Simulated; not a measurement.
Entries from a set of simulations; values are calculated unless marked as measured.

```
The energy per atom of KS (P-62m)
1.0
     8.45310    0.00000    0.00000
    -4.22655    7.32060    0.00000
     0.00000    0.00000    5.72256
K S
6 6
Direct
  0.00000 0.64418 0.50000
  0.35582 0.35582 0.50000
  0.64418 0.00000 0.50000
  0.00000 0.30951 0.00000
  0.69049 0.69049 0.00000
  0.30951 0.00000 0.00000
  0.66667 0.33333 0.18664
  0.66667 0.33333 0.81336
  0.33333 0.66667 0.81336
  0.33333 0.66667 0.18664
  0.00000 0.00000 0.68542
  0.00000 0.00000 0.31458
# method: plane-wave PAW DFT, PBEsol; relaxation of a reference phase for chemical potentials; PAW set soft_1
# program: unnamed code
# settings: cutoff 420 eV, 4×4×5 k-mesh, smearing width 0.01 eV, PAW set soft 1
# cost: 1 run, 13 s in all on 4 threads of Intel Xeon Platinum 8488C (Sapphire Rapids), shared host (the runs of this entry)
# formation energy from K (bcc) and S (Pnnm): -0.960 eV/atom
# volume per atom, start and end: 30.57 and 29.51 Å³
# cell vectors at the end, lengths: 8.453, 8.453, 5.723 Å
```

[Logs are printed without paths, hosts, clocks, repeated set-up lines and the standing remarks that a program may print on its own settings, such as how far it seeks lower states.]

[Hosts, paths, dates, database ids (printed as entryN), source tags and the programs' standing remarks are cut or masked in the printed files.]
